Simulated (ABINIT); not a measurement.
# Beyond one shot: NaH (Fm-3m)

How far does self-consistency move the gap of NaH (Fm-3m)?

Program: ABINIT 10.8.3. Level of theory: PBE and many-body steps on it, plane waves. Results are calculated unless marked as measured.

### Step 1. Set-up

Symmetry: Fm-3m, No. 225, cubic system. The conventional cell has a = 4.773 Å, b = 4.773 Å, c = 4.773 Å, α = 90.00°, β = 90.00°, γ = 90.00°. Na has 6 H at 2.39 Å nearest. Nearest to H lie 6 Na at 2.39 Å. Farther neighbours are not listed.

The cell and positions are those that the Materials Project relaxed with its own functionals (PBE, PBE+U or r2SCAN), kept fixed.

### Step 2. Empty states on the mesh, 4×4×4 mesh, 29 bands

This step: ABINIT 10.8.3; DFT, PBE, plane waves, norm-conserving pseudopotentials.

The sums over transitions need many empty states on a uniform mesh; this step solves for them.

run.abi

```
acell 3*1.0 Angstrom
rprim 
  -0.000000000000 2.386421665200 2.386421665200
  2.386421665200 -0.000000000000 2.386421665200
  2.386421665200 2.386421665200 -0.000000000000
ntypat 2
znucl 11 1
natom 2
typat 1 2
xred 
  0.000000000000 0.000000000000 0.000000000000
  0.500000000000 0.500000000000 0.500000000000
pp_dirpath "pseudos"
pseudos "Na.upf, H.upf"
ecut 38
ngkpt 4 4 4
nshiftk 1
shiftk 0 0 0
kptopt 1
chksymbreak 0
iscf -2
irdden 1
istwfk *1
nband 29
nbdbuf 4
tolwfr 1e-09
nstep 60
prtvol 0
indata_prefix "in"
outdata_prefix "out"
tmpdata_prefix "tmp"
```

On the command line:

```
$ OMP_NUM_THREADS=1 mpirun -n 4 abinit run.abi > log
```

Numbers of over 12 decimals in the logs are rounded to 6 here.

The log of the run:

```text
.Version 10.8.3 of ABINIT. v10.8.2 released Aug 2026.

 Symmetries : space group Fm -3 m (#225); Bravais cF (face-center cubic)
[... echo of the input left out ...]
== DATASET  1 ==================================================================
-   mpi_nproc: 4, omp_nthreads: 1 (-1 if OMP is not activated)

--- !DatasetInfo
iteration_state: {dtset: 1, }
dimensions: {natom: 2, nkpt: 8, mband: 29, nsppol: 1, nspinor: 1, nspden: 1, mpw: 2085, }
cutoff_energies: {ecut:  38.0, pawecutdg:  -1.0, }
[...]
0.56757    0.59999    0.59999    0.59999    0.63341    0.76428    0.76428    0.88343
   0.88343    0.88343    1.20892    1.63758    1.63758    1.63758    1.72294    1.72294
   1.75410    1.75410    1.75410    1.75862    1.82764
 prteigrs : prtvol=0 or 1, do not print more k-points.

== END DATASET(S) ==============================================================
================================================================================

 -outvars: echo values of variables after computation  --------
            nband          29
             nkpt           8
          spgroup         225
 [... the other variables as echoed above ...]

 Calculation completed.
```

The job ended after 2.9 s (4 MPI ranks of Intel Xeon Platinum 8488C (Sapphire Rapids), shared host; peak memory 0.07 GiB).

Numbers from this step:

* gap: 3.829 eV
* k of the valence top: -0.25, 0.5, 0.25
* k of the conduction bottom: 0.5, 0, 0
* least direct gap: 4.708 eV
* k points computed: 8
* lowest point of the top converged band, above the valence top: 38.21 eV

On this mesh the gap is 3.829 eV.

The density comes from a self-consistent run that is not shown.

### Step 3. Screening, 4×4×4 mesh, 25 bands, screening to 108.8 eV

The RPA dielectric matrix is built and inverted for each q.

This step: RPA screening on PBE, plane waves, norm-conserving pseudopotentials.

run.abi: that of step 2 with these lines changed.

```diff
@@ -20,10 +20,11 @@
 chksymbreak 0
-iscf -2
-irdden 1
 istwfk *1
-nband 29
-nbdbuf 4
-tolwfr 1e-09
-nstep 60
-prtvol 0
+occopt 1
+irdwfk 1
+optdriver 3
+nband 25
+ecuteps 4
+inclvkb 2
+awtr 1
+symchi 1
 indata_prefix "in"
```

The log of the run:

```text
.Version 10.8.3 of ABINIT. v10.8.2 released Aug 2026.

 Symmetries : space group Fm -3 m (#225); Bravais cF (face-center cubic)
[... echo of the input left out ...]
== DATASET  1 ==================================================================
-   mpi_nproc: 4, omp_nthreads: 1 (-1 if OMP is not activated)

--- !DatasetInfo
iteration_state: {dtset: 1, }
dimensions: {natom: 2, nkpt: 8, mband: 25, nsppol: 1, nspinor: 1, nspden: 1, mpw: 2085, }
cutoff_energies: {ecut:  38.0, pawecutdg:  -1.0, }
electrons: {nelect:   1.00000000E+01, charge:   0.00000000E+00, occopt:   1.00000000E+00, tsmear:   1.00000000E-02, }

 SCREENING: Calculation of the susceptibility and dielectric matrices

 Based on a program developped by R.W. Godby, V. Olevano, G. Onida, and L. Reining.
 Incorporated in ABINIT by V. Olevano, G.-M. Rignanese, and M. Torrent.
.Using double precision arithmetic ; gwpc =  8

[... cell and pseudopotentials left out ...]
--------------------------------------------------------------------------------

 ==== K-mesh for the wavefunctions ====
 Number of points in the irreducible wedge :     8
[... list of points left out ...]
 Together with 48 symmetry operations and time-reversal symmetry
 yields    64 points in the full Brillouin Zone.

 ==== Q-mesh for the screening function ====
 Number of points in the irreducible wedge :     8
[... list of points left out ...]
 Together with 48 symmetry operations and time-reversal symmetry
 yields    64 points in the full Brillouin Zone.

 setmesh: FFT mesh size selected  =    24x   24x   24
          total number of points  =        13824

 vcoul_init : cutoff-mode = AUXILIARY_FUNCTION
 q-points for optical limit:   1
     1)      0.000010    0.000020    0.000030

- screening: taking advantage of time-reversal symmetry
- Maximum band index for partially occupied states nbvw = 5
- Remaining bands to be divided among processors   nbcw = 20
- Number of bands treated by each node ~5

 Number of electrons calculated from density =   10.0000; Expected =   10.0000
 average of density, n =  0.054517
 r_s =    1.6360
 omega_plasma =   22.5228 [eV]

 calculating chi0 at frequencies [eV] :
  1    0.000000E+00    0.000000E+00
  2    0.000000E+00    2.252276E+01

--------------------------------------------------------------------------------
  q-point number  1        q = ( 0.000000, 0.000000, 0.000000) [r.l.u.]
--------------------------------------------------------------------------------
[... chi0 elements left out ...]
 For q-point:  0.000010 0.000020 0.000030
  dielectric constant =   2.8707
  dielectric constant without local fields =   3.1801

  Average fulfillment of the sum rule on Im[epsilon] for q-point    1 :     29.50  [%]
[... wings left out ...]
  q-point number  2        q = ( 0.250000, 0.000000, 0.000000) [r.l.u.]
--------------------------------------------------------------------------------
[... chi0 elements left out ...]
  Average fulfillment of the sum rule on Im[epsilon] for q-point    2 :     41.87  [%]

 [... 6 further q-points ...]
```

Elapsed: 2.9 s, on 4 MPI ranks; peak memory 0.1 GiB; 11 s of CPU time.

This step gave:

| Item | Value |
| --- | --- |
| ε∞ with local fields, on this mesh, along the program's q direction | 2.871 |
| the same without local fields | 3.180 |
| plasma frequency | 22.52 eV |
| plane waves in the screening matrix | 65 |

Local fields lower ε∞ by 10 %. On a Γ-centred mesh this coarse the value itself is usually too large, while a short band sum pulls it down.

### Step 4. G0W0

The self-energy is evaluated for the states that the input lists, and the levels follow from it, in one-shot runs by the linearised quasiparticle equation.

This step: G0W0 on PBE, plane waves, norm-conserving pseudopotentials.

run.abi: that of step 3 with these lines changed.

```diff
@@ -23,8 +23,19 @@
 irdwfk 1
-optdriver 3
+optdriver 4
 nband 25
+gwcalctyp 0
+ecutsigx 38
+symsigma 1
+nkptgw 3
+kptgw 
+  -0.2500000000 0.5000000000 0.2500000000
+  0.5000000000 0.0000000000 0.0000000000
+  0.0000000000 0.0000000000 0.0000000000
+bdgw 
+  4 7
+  3 7
+  2 9
 ecuteps 4
-inclvkb 2
-awtr 1
-symchi 1
+irdscr 1
+ppmodel 1
 indata_prefix "in"
```

The log of the run:

```text
.Version 10.8.3 of ABINIT. v10.8.2 released Aug 2026.

 Symmetries : space group Fm -3 m (#225); Bravais cF (face-center cubic)
[... echo of the input left out ...]
== DATASET  1 ==================================================================
-   mpi_nproc: 4, omp_nthreads: 1 (-1 if OMP is not activated)

--- !DatasetInfo
iteration_state: {dtset: 1, }
dimensions: {natom: 2, nkpt: 8, mband: 25, nsppol: 1, nspinor: 1, nspden: 1, mpw: 2085, }
cutoff_energies: {ecut:  38.0, pawecutdg:  -1.0, }
electrons: {nelect:   1.00000000E+01, charge:   0.00000000E+00, occopt:   1.00000000E+00, tsmear:   1.00000000E-02, }

 SIGMA: Calculation of the GW corrections

 Based on a program developped by R.W. Godby, V. Olevano, G. Onida, and L. Reining.
 Incorporated in ABINIT by V. Olevano, G.-M. Rignanese, and M. Torrent.
.Using double precision arithmetic ; gwpc =  8

[... cell and pseudopotentials left out ...]
--------------------------------------------------------------------------------

 ==== K-mesh for the wavefunctions ====
 Number of points in the irreducible wedge :     8
[... list of points left out ...]
 Together with 48 symmetry operations and time-reversal symmetry
 yields    64 points in the full Brillouin Zone.

 ==== Q-mesh for screening function ====
 Number of points in the irreducible wedge :     8
[... list of points left out ...]
 Together with 48 symmetry operations and time-reversal symmetry
 yields    64 points in the full Brillouin Zone.

 vcoul_init : cutoff-mode = AUXILIARY_FUNCTION
 q-points for optical limit:   1
     1)      0.000010    0.000020    0.000030
 setmesh: FFT mesh size selected  =    36x   36x   36
          total number of points  =        46656

 Number of electrons calculated from density =   10.0000; Expected =   10.0000
 average of density, n =  0.054517
 r_s =    1.6360
 omega_plasma =   22.5228 [eV]

 === KS Band Gaps ===
  >>>> For spin  1
   Minimum direct gap =   4.7080 [eV], located at k-point      :   0.5000  0.0000  0.0000
   Fundamental gap    =   3.8291 [eV], Top of valence bands at :  -0.2500  0.5000  0.2500
                                       Bottom of conduction at :   0.5000  0.0000  0.0000
 SIGMA fundamental parameters:
 PLASMON POLE MODEL  1
 number of plane-waves for SigmaX                 2085
 number of plane-waves for SigmaC and W             65
 number of plane-waves for wavefunctions          2085
 number of bands                                    25
 number of independent spin polarizations            1
 number of spinorial components                      1
 number of k-points in IBZ                           8
 number of q-points in IBZ                           8
 number of symmetry operations                      48
 number of k-points in BZ                           64
 number of q-points in BZ                           64
 number of frequencies for dSigma/dE                 9
 frequency step for dSigma/dE [eV]                0.25
 number of omega for Sigma on real axis              0
 max omega for Sigma on real axis  [eV]           0.00
 zcut for avoiding poles [eV]                     0.10

 EPSILON^-1 parameters (SCR file):
 dimension of the eps^-1 matrix on file             65
 dimension of the eps^-1 matrix used                65
 number of plane-waves for wavefunctions          2085
 number of bands                                    25
 number of q-points in IBZ                           8
 number of frequencies                               2
 number of real frequencies                          1
 number of imag frequencies                          1

 matrix elements of self-energy operator (all in [eV])

 Perturbative Calculation

--- !SelfEnergy_ee
iteration_state: {dtset: 1, }
kpoint     : [  -0.250,    0.500,    0.250, ]
spin       : 1
KS_gap     :    6.132
QP_gap     :    8.351
Delta_QP_KS:    2.219
data: !SigmaeeData |
     Band     E0 <VxcDFT>   SigX SigC(E0)      Z dSigC/dE  Sig(E)    E-E0       E
        4 -22.617 -29.035 -40.946   5.256   0.791  -0.264 -34.300  -5.266 -27.882
        5  -0.504 -10.693 -14.267   1.905   0.773  -0.293 -11.984  -1.291  -1.795
        6   5.628  -7.523  -3.223  -3.167   0.819  -0.221  -6.595   0.928   6.556
        7   5.628  -7.523  -3.223  -3.167   0.819  -0.221  -6.595   0.928   6.556

--- !SelfEnergy_ee
iteration_state: {dtset: 1, }
kpoint     : [   0.500,    0.000,    0.000, ]
spin       : 1
KS_gap     :    4.708
QP_gap     :    6.949
Delta_QP_KS:    2.241
data: !SigmaeeData |
     Band     E0 <VxcDFT>   SigX SigC(E0)      Z dSigC/dE  Sig(E)    E-E0       E
        3 -22.592 -29.105 -41.016   5.263   0.798  -0.253 -34.410  -5.305 -27.897
        4 -22.592 -29.105 -41.016   5.263   0.798  -0.253 -34.410  -5.305 -27.897
[...]
--- !SelfEnergy_ee
iteration_state: {dtset: 1, }
kpoint     : [   0.000,    0.000,    0.000, ]
spin       : 1
KS_gap     :   14.468
QP_gap     :   17.469
Delta_QP_KS:    3.002
data: !SigmaeeData |
     Band     E0 <VxcDFT>   SigX SigC(E0)      Z dSigC/dE  Sig(E)    E-E0       E
[...]
7  15.444  -6.474  -1.257  -4.293   0.660  -0.514  -5.864   0.610  16.054
        8  15.444  -6.474  -1.257  -4.293   0.660  -0.514  -5.864   0.610  16.054
        9  15.444  -6.474  -1.257  -4.293   0.660  -0.514  -5.864   0.610  16.054

== END DATASET(S) ==============================================================
================================================================================

 -outvars: echo values of variables after computation  --------
           etotal      0.0000000000E+00
            nband          25
             nkpt           8
          spgroup         225
 [... the other variables as echoed above ...]

 Calculation completed.
```

Wall time 2.9 s (4 MPI ranks); peak memory 0.13 GiB.

Numbers from this step:

| Quantity | Value |
| --- | --- |
| G0W0 gap on the points computed | 5.957 eV |
| starting gap on the mesh | 3.829 eV |
| k of the valence top | -0.25, 0.5, 0.25 |
| k of the conduction bottom | 0.5, 0, 0 |
| Z at the valence top | 0.773 |
| Z at the conduction bottom | 0.829 |
| least direct G0W0 gap on the computed points | 6.949 eV |

The gap on the mesh goes from 3.83 eV to 5.96 eV, a correction of +2.13 eV.

### Step 5. QSGW, cycle 1

This step: QSGW on PBE, plane waves, norm-conserving pseudopotentials.

run.abi: that of step 4 with these lines changed.

```diff
@@ -25,14 +25,24 @@
 nband 25
-gwcalctyp 0
+gwcalctyp 28
 ecutsigx 38
-symsigma 1
-nkptgw 3
+symsigma 0
+nkptgw 8
 kptgw 
+  0.0000000000 0.0000000000 0.0000000000
+  0.2500000000 0.0000000000 0.0000000000
+  0.5000000000 0.0000000000 0.0000000000
+  0.2500000000 0.2500000000 0.0000000000
+  0.5000000000 0.2500000000 0.0000000000
+  -0.2500000000 0.2500000000 0.0000000000
+  0.5000000000 0.5000000000 0.0000000000
   -0.2500000000 0.5000000000 0.2500000000
-  0.5000000000 0.0000000000 0.0000000000
-  0.0000000000 0.0000000000 0.0000000000
 bdgw 
-  4 7
-  3 7
-  2 9
+  1 12
+  1 12
+  1 12
+  1 12
+  1 12
+  1 12
+  1 12
+  1 12
 ecuteps 4
@@ -40,2 +50,3 @@
 ppmodel 1
+rhoqpmix 0.3
 indata_prefix "in"
```

The log of the run:

```text
.Version 10.8.3 of ABINIT. v10.8.2 released Aug 2026.

 Symmetries : space group Fm -3 m (#225); Bravais cF (face-center cubic)
[... echo of the input left out ...]
== DATASET  1 ==================================================================
-   mpi_nproc: 4, omp_nthreads: 1 (-1 if OMP is not activated)

--- !DatasetInfo
iteration_state: {dtset: 1, }
dimensions: {natom: 2, nkpt: 8, mband: 25, nsppol: 1, nspinor: 1, nspden: 1, mpw: 2085, }
cutoff_energies: {ecut:  38.0, pawecutdg:  -1.0, }
electrons: {nelect:   1.00000000E+01, charge:   0.00000000E+00, occopt:   1.00000000E+00, tsmear:   1.00000000E-02, }

 SIGMA: Calculation of the GW corrections

 Based on a program developped by R.W. Godby, V. Olevano, G. Onida, and L. Reining.
 Incorporated in ABINIT by V. Olevano, G.-M. Rignanese, and M. Torrent.
.Using double precision arithmetic ; gwpc =  8

[... cell and pseudopotentials left out ...]
--------------------------------------------------------------------------------

 ==== K-mesh for the wavefunctions ====
 Number of points in the irreducible wedge :     8
[... list of points left out ...]
 Together with 48 symmetry operations and time-reversal symmetry
 yields    64 points in the full Brillouin Zone.

 ==== Q-mesh for screening function ====
 Number of points in the irreducible wedge :     8
[... list of points left out ...]
 Together with 48 symmetry operations and time-reversal symmetry
 yields    64 points in the full Brillouin Zone.

 vcoul_init : cutoff-mode = AUXILIARY_FUNCTION
 q-points for optical limit:   1
     1)      0.000010    0.000020    0.000030
 setmesh: FFT mesh size selected  =    36x   36x   36
          total number of points  =        46656

 Number of electrons calculated from density =   10.0000; Expected =   10.0000
[...]
QP_gap     :    7.681
Delta_QP_KS:    2.787
data: !SigmaeeData |
     Band     E_DFT   <VxcDFT>   E(N-1)  <Hhartree>   SigX  SigC[E(N-1)]    Z     dSigC/dE  Sig[E(N)]  DeltaE  E(N)_pert E(N)_diago
[...]
--- !SelfEnergy_ee
iteration_state: {dtset: 1, }
kpoint     : [  -0.250,    0.500,    0.250, ]
spin       : 1
KS_gap     :    6.132
QP_gap     :    8.935
Delta_QP_KS:    2.802
data: !SigmaeeData |
     Band     E_DFT   <VxcDFT>   E(N-1)  <Hhartree>   SigX  SigC[E(N-1)]    Z     dSigC/dE  Sig[E(N)]  DeltaE  E(N)_pert E(N)_diago
[...]
11    17.682    -6.944    17.682    24.626    -1.518    -4.761     1.000     0.000    -6.279     0.665    18.347    18.358
       12    19.348    -8.703    19.348    28.051    -2.590    -4.995     1.000     0.000    -7.585     1.118    20.466    20.534

 New Fermi energy :        3.580631E-02 Ha ,    9.743392E-01 eV
 New Exchange energy :    -6.925744E+00 Ha ,   -1.884591E+02 eV

 === QP Band Gaps ===
  >>>> For spin  1
   Minimum direct gap =   7.3344 [eV], located at k-point      :   0.5000  0.0000  0.0000
   Fundamental gap    =   6.3014 [eV], Top of valence bands at :  -0.2500  0.5000  0.2500
                                       Bottom of conduction at :   0.5000  0.0000  0.0000

 writing QP data on file : out_QPS

 Convergence of QP corrections
 >>>>> For spin  1 <<<<<
.  kptgw no:  1; Maximum DeltaE = ( -15.477   2.785) for band index:  1
.  kptgw no:  2; Maximum DeltaE = ( -15.275   2.882) for band index:  1
.  kptgw no:  3; Maximum DeltaE = ( -15.387   3.236) for band index:  1
[...]
.  kptgw no:  7; Maximum DeltaE = ( -15.026   3.228) for band index:  1
.  kptgw no:  8; Maximum DeltaE = ( -15.309   3.086) for band index:  1

== END DATASET(S) ==============================================================
================================================================================

 -outvars: echo values of variables after computation  --------
           etotal      0.0000000000E+00
            nband          25
             nkpt           8
          spgroup         225
 [... the other variables as echoed above ...]

 Calculation completed.
```

Wall time 19 s (4 MPI ranks); peak memory 0.73 GiB.

This step gave:

```yaml
quasiparticle_gap_on_the_mesh: 6.301 eV
gap_of_the_density_functional_on_the_mesh: 3.829 eV
k_of_the_valence_top: -0.25, 0.5, 0.25
k_of_the_conduction_bottom: 0.5, 0, 0
z_at_the_valence_top: 1
z_at_the_conduction_bottom: 1
least_direct_quasiparticle_gap_on_the_computed_points: 7.334 eV
```

Against G0W0 in ABINIT (4×4×4 mesh, 25 bands, screening to 108.8 eV, Godby-Needs plasmon pole), the gap moves by +0.344 eV.

(Continued in part 2 of 3.)

[Paths, hosts, dates, memory and timing lines, banners, echoed tables and standing remarks are left out of the program output.]

[Logs are printed without paths, hosts, clocks, repeated set-up lines and the standing remarks that a program may print on its own settings, such as how far it seeks lower states.]

[Runs of the session that timed out or met a known fault of the program may be left out.]

[Hosts, paths, dates, database ids (printed as entryN), source tags and the programs' standing remarks are cut or masked in the printed files.]

[G0W0 gaps are taken among the corrected bands and points alone; a level outside them can change the order at an edge.]

[Where the unnamed code stands beside ABINIT at settings called matched, ABINIT's density can come from a denser mesh and the files from another edition; pairs whose starting gaps differed by over 0.03 eV were left out, so agreement reads better than it is.]
